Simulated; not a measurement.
# Structural relaxation of fluorite-type ScH2, an end member of the LuH2–ScH2 series (96 atoms), part 2 of 2

How does fluorite-type ScH2, an end member of the LuH2–ScH2 series (96 atoms) relax, and what do bonds, charges and levels look like afterwards?

Kohn-Sham DFT, PBE, PAW (set soft_2), plane waves.

So far. Step 3 (Relaxation): The relaxation changed the energy by -3.41 meV/atom, and atoms moved by 0.033 Å r.m.s., 0.061 Å at most.

## (5) Single point at the relaxed geometry

The electronic structure is read at the final geometry, in a run of its own.

Contents of input.yaml:

```yaml
crystal:
  lattice:
    - [9.5664, 0.0, 0.0]
    - [0.0, 9.5664, 0.0]
    - [0.0, 0.0, 9.5664]
  atoms:
    - { symbol: Sc, position: [0.99976, 0.00034, 0.99952] }
    - { symbol: H, position: [0.12477, 0.12533, 0.12453] }
    - { symbol: H, position: [0.37486, 0.37538, 0.37453] }
    - { symbol: Sc, position: [0.9999, 0.2504, 0.24958] }
    [... 86 atom lines left out ...]
    - { symbol: Sc, position: [0.75001, 0.50034, 0.74957] }
    - { symbol: H, position: [0.87487, 0.62535, 0.87455] }
    - { symbol: H, position: [0.62487, 0.87521, 0.62447] }
    - { symbol: Sc, position: [0.74975, 0.75022, 0.49962] }
    - { symbol: H, position: [0.8748, 0.87526, 0.62449] }
    - { symbol: H, position: [0.62484, 0.62529, 0.8745] }
kpoints:
  mp_grid: { grid: [2, 2, 2] }
hamiltonian:
  xc: pbe
scf:
  occupations: { method: gaussian, width: 0.05 }
output:
  forces: true
  stress: true
  populations: true
  dos:
    method: { smearing: { sigma: 0.15 } }
    de: 0.1
    projected: { site_lists: { H: [H], Sc: [Sc] } }
  eigenvalues: true
  write_density: true
  write_potential: true
  volumetric_format: npy
  elf: true
```

Run with:

```bash
$ dft run input.yaml --threads 4 --pin off --max-ram 15872MiB --backend cpu --events-out ev --progress --plain --runs-dir out
```

Numbers of over 12 decimals in the logs are rounded to 6 here.

The program printed:

```text
[...]
Crystal: 96 atoms, lattice volume = 875.479 Å³
Basis set: ecut = 420 eV, 17071 PW (Γ), exchange–correlation on 128×128×128 points (8 copies of the dense FFT grid, shifted against one another)
Bands: 304, of which v1, the nominal top of the filled ones, is band 208 counted from 1 (207 counted from 0)
Symmetry: 1 space group operations
[...]
k-points: 8
[...]
SCF iter   1: F=—  HF=-69426.952736 eV  |F-HF|=—  |Δ(HF+E_count)|=         —  Δρ=7.25e-4  dr2=3.60e-3  ethr=1.77e-3  ⟨swp⟩=5.0  Hψ=8822  notcnv=0  defer=80
[...]
SCF iter   6: F=-69426.953250 eV  HF=-69426.953250 eV  |F-HF|=1.25e-8  |Δ(HF+E_count)|=   5.15e-8  Δρ=1.15e-6  dr2=2.24e-8  ethr=2.40e-11  ⟨swp⟩=11.0  Hψ=13744  notcnv=0
SCF 1 converged in 6 iterations: F = -69426.953250 eV  dr2 = 2.24e-8
[...]
SCF converged after 6 iterations
Free energy (F): -69426.953250 eV
[...]
Internal energy: -69426.885861 eV  (E = F + TS)
E sigma→0 (E₀):  -69426.919556 eV
Entropy (-TS):   -0.067390 eV (-0.702 meV/atom)
Fermi energy:    9.078918 eV
[...]
--- Forces (eV/Å), atoms counted from 1 ---
  atom   1  Sc     0.00492674     0.00272450     0.00054839
  atom   2  H      0.00276418     0.00079399    -0.00049494
  atom   3  H      0.00145169    -0.00214659     0.00061599
  atom   4  Sc    -0.00037015    -0.00492299     0.00090610
  atom   5  H     -0.00106683    -0.00381351     0.00312773
  atom   6  H     -0.00129409     0.00101117    -0.00126801
  atom   7  Sc     0.00435607    -0.00122989    -0.00367174
  atom   8  H      0.00266938    -0.00209280     0.00242085
  atom   9  H     -0.00068388    -0.00197826    -0.00495067
  atom  10  Sc    -0.00175102    -0.00555358     0.00195072
  atom  11  H     -0.00351426    -0.00121697     0.00098318
  atom  12  H     -0.00131900    -0.00667233    -0.00064788
  atom  13  Sc    -0.00145196    -0.00209112    -0.00486175
  atom  14  H      0.00455816     0.00316729     0.00227809
[...]
atom  95  H      0.00196175     0.00039972     0.00122357
  atom  96  H      0.00093782     0.00048260     0.00012026
  max |Σ_I F_I| component: 1.58e-6 eV/Å
--- Stress (GPa, compression-positive) ---
       -0.636001       0.004396       0.000107
        0.004396      -0.635998       0.004042
        0.000107       0.004042      -0.635985
  P = ⅓ Tr σ = -0.6360 GPa (-6.360 kbar)
--- Band table (eV; the first three rows and the last of 8) ---
[...]
--- Löwdin populations: 96 sites ---
  site symbol       q [e]
     0     Sc     10.4095
     1      H      1.2650
     2      H      1.2649
[...]
95      H      1.2649
  spilling = 0.004665 (of n_electrons = 416.000000)
```

Run time: 1.8 min. Hardware: 4 threads of Arm Neoverse V1, shared host; peak memory 5.6 GiB; 6.9 min of CPU time.

Read from the output:

- free energy: -69426.9533 eV
- free energy per atom: -723.1974 eV/atom
- SCF cycles: 6
- pressure: -0.636 GPa
- r.m.s. force component: 0.00315 eV/Å
- longest force: 0.01513 eV/Å
- Fermi energy: 9.079 eV
- levels partly filled by over 2 per cent: 24
- spilling of the projection: 0.004665

Löwdin charges by element (they lack the spilled electrons, 0.020 e an atom on average):

| element | coordination | atoms | mean charge (e) | spread | least | most |
| --- | --- | --- | --- | --- | --- | --- |
| H | all | 64 | -0.265 | 1.0e-4 | -0.265 | -0.265 |
| Sc | all | 32 | 0.590 | 2.0e-4 | 0.59 | 0.591 |

States in the cell by windows of 1 eV, zero at the Fermi level; the larger projections on atomic orbitals stand beside the total:

| from (eV) | to (eV) | total | Sc d | H s | Sc s |
| --- | --- | --- | --- | --- | --- |
| -14 | -9 | 0.0 | 0.0 | 0.0 | 0.0 |
| -9 | -8 | 2.8 | 0.0 | 1.3 | 1.5 |
| -8 | -7 | 5.8 | 0.1 | 3.0 | 2.6 |
| -7 | -6 | 16.7 | 2.0 | 9.4 | 4.9 |
| -6 | -5 | 28.6 | 6.7 | 17.6 | 3.5 |
| -5 | -4 | 51.2 | 16.3 | 33.3 | 0.2 |
| -4 | -3 | 16.3 | 6.8 | 9.2 | 0.1 |
| -3 | -2 | 4.9 | 2.2 | 2.7 | 0.0 |
| -2 | -1 | 6.6 | 5.2 | 0.9 | 0.4 |
| -1 | 0 | 25.7 | 23.4 | 0.5 | 0.5 |
| 0 | 1 | 23.0 | 21.3 | 0.3 | 0.3 |
| 1 | 2 | 45.3 | 44.2 | 0.1 | 0.2 |
| 2 | 3 | 64.2 | 61.5 | 0.7 | 0.6 |

The stored curve holds about 159 of the 416 electrons; the rest, give or take the few that broadening carries across the Fermi level, lie in deeper levels below its range.

The levels nearest the highest filled one (over half full), pooled over k-points and spins:

| level less the highest filled one (eV) | occupation |
| --- | --- |
| -0.001 | 1.49 |
| -5.0e-4 | 1.48 |
| -4.0e-4 | 1.48 |
| -3.0e-4 | 1.48 |
| 0 | 1.47 |
| 0 | 1.47 |
| 0.215 | 0 |
| 0.335 | 0 |
| 0.336 | 0 |
| 0.336 | 0 |
| 0.336 | 0 |
| 0.336 | 0 |

ELF in the ac plane at fractional y = 0.125, with atoms of H within 0.2 Å of it. It is the smooth field of the valence electrons, not physical close to the nuclei.

Ten even steps from '0' (0.67 × 1e-1) to '9' (9.98 × 1e-1), each cell a mean:
```
002430000342000134100013310
038994104898301599720279961
169998227999613899951499993
159997116999512899941399982
015762002675100367410047730
000110000110000011000001100
002430000242000134100013310
038984104898301699720279961
169998227999613899951499993
159997216999512899941399982
015762002675100367410047730
000110000110000011000001100
002430000342000134100013310
038994104898301699720279961
169998227999613899951499993
159997116999512899941399982
015762002675100367410047730
000110000110000011000001100
002430000342000133100013310
038984104898301699720279961
169998227999613899951499993
159997216999512899941399982
015762002675100367410047730
000110000110000011000001100
```
Columns run along a (9.6 Å), rows up along c (9.6 Å). Atoms in or near the plane, at fractional coordinates: H at (0.12, 0.12), H at (0.37, 0.12), H at (0.37, 0.37), H at (0.12, 0.37), H at (0.12, 0.62), H at (0.37, 0.62), H at (0.37, 0.87), H at (0.12, 0.87), H at (0.62, 0.12), H at (0.87, 0.12), H at (0.87, 0.37), H at (0.62, 0.37), H at (0.62, 0.62), H at (0.87, 0.62) and more.

Electrostatic potential energy in the ac plane at fractional y = 0.125, with atoms of H within 0.2 Å of it. With pseudopotentials it is smooth inside the atoms' cores, unlike the true potential.

Values in eV, 13 rows by 16 columns, each cell a mean:
```
  7   8   8   8   7   8   8   8   7   8   8   8   7   8   8   8
  9  -4 -16   9   9  -4 -16   9   9  -4 -16   9   9  -4 -16   9
  7   8   8   8   7   8   8   8   7   8   8   8   7   8   8   8
  7   9   9   7   7   9   9   7   7   9   9   7   7   9   9   7
  9  -2 -12   9   9  -2 -12   9   9  -2 -12   9   9  -2 -12   9
  8   6   3   8   8   6   3   8   8   6   3   8   8   6   3   8
  6   9   9   7   6   9   9   7   6   9   9   7   6   9   9   7
  9   2  -5   9   9   2  -5   9   9   2  -5   9   9   2  -5   9
  9   2  -5   9   9   2  -5   9   9   2  -5   9   9   2  -5   9
  6   9   9   7   6   9   9   7   6   9   9   7   6   9   9   7
  8   6   2   8   8   6   2   8   8   6   2   8   8   6   2   8
  9  -2 -12   9   9  -2 -12   9   9  -2 -12   9   9  -2 -12   9
  7   9   9   7   7   9   9   7   7   9   9   7   7   9   9   7
```
Columns run along a (9.6 Å; values clipped at the 3rd and 97th percentile), rows up along c (9.6 Å). Atoms in or near the plane, at fractional coordinates: H at (0.12, 0.12), H at (0.37, 0.12), H at (0.37, 0.37), H at (0.12, 0.37), H at (0.12, 0.62), H at (0.37, 0.62), H at (0.37, 0.87), H at (0.12, 0.87), H at (0.62, 0.12), H at (0.87, 0.12), H at (0.87, 0.37), H at (0.62, 0.37), H at (0.62, 0.62), H at (0.87, 0.62) and more.

Mean Löwdin charges: H -0.26, Sc +0.59 e (they miss 0.47 % of the electrons, so they add up to more than the cell's charge). Within 0.4 eV of the Fermi level the largest share is Sc d (96 % of the projected weight).

The surroundings of Sc34, picked at random, nearest first, numbered as they follow in the input and with coordinates relative to it.

| atom | x | y | z | distance (Å) | bonds | Löwdin charge (e) |
| --- | --- | --- | --- | --- | --- | --- |
| Sc34 | 0.00 | 0.00 | 0.00 | 0.00 | 8 | 0.59 |
| H33 | -1.20 | 1.20 | 1.19 | 2.07 | 4 | -0.26 |
| H48 | -1.20 | -1.19 | -1.20 | 2.07 | 4 | -0.26 |
| H44 | 1.19 | -1.20 | -1.20 | 2.07 | 4 | -0.26 |
| H30 | 1.20 | -1.20 | 1.19 | 2.07 | 4 | -0.27 |
| H26 | -1.20 | -1.20 | 1.20 | 2.07 | 4 | -0.26 |
| H35 | 1.20 | 1.20 | 1.20 | 2.07 | 4 | -0.27 |
| H39 | 1.20 | 1.19 | -1.20 | 2.07 | 4 | -0.26 |
| H41 | -1.20 | 1.20 | -1.20 | 2.07 | 4 | -0.27 |
| Sc76 | 2.39 | 0.00 | 2.39 | 3.38 | 8 | 0.59 |

The column of bonds counts only the pairs H-Sc within 2.48 Å; other neighbours, such as metal atoms beside each other in a compound, aren't counted, and periodic images can show an atom twice.

## (6) Outcome

```yaml
energy_change_in_the_relaxation: -3.408 meV/atom
r_m_s_displacement: 0.0328 Å
largest_displacement: 0.0607 Å
free_energy_per_atom: -723.1974 eV/atom
density: 2.851 g/cm³
pressure: -0.636 GPa
r_m_s_force_component: 0.00315 eV/Å
wall_time_of_the_3_dft_runs: 4.7 min
```

**Reading.** Relaxation lowers the energy by 3.41 meV/atom and moves atoms by 0.033 Å r.m.s.; the r.m.s. force component goes from 0.14 to 0.0032 eV/Å. By the final cutoffs no bond was broken or made. The r.m.s. move is of the size of the random displacements put into the start (0.035 Å r.m.s. in three dimensions). From the first step to the last the energy fell by 0.327 eV, and the largest move was 0.06 Å (Sc94, with 1 other atom within 2 % of it). The H-Sc bonds go from 2.072 Å (spread 0.027) to 2.071 Å (spread 0.001). With the cutoffs above, all H atoms have 4 and all Sc atoms have 8 bonded neighbours. Levels near the Fermi energy are neither full nor empty under the smearing, so no gap is quoted.

[Logs are printed without paths, hosts, clocks, repeated set-up lines and the standing remarks that a program may print on its own settings, such as how far it seeks lower states.]

[Hosts, paths, dates, database ids (printed as entryN), source tags and the programs' standing remarks are cut or masked in the printed files.]
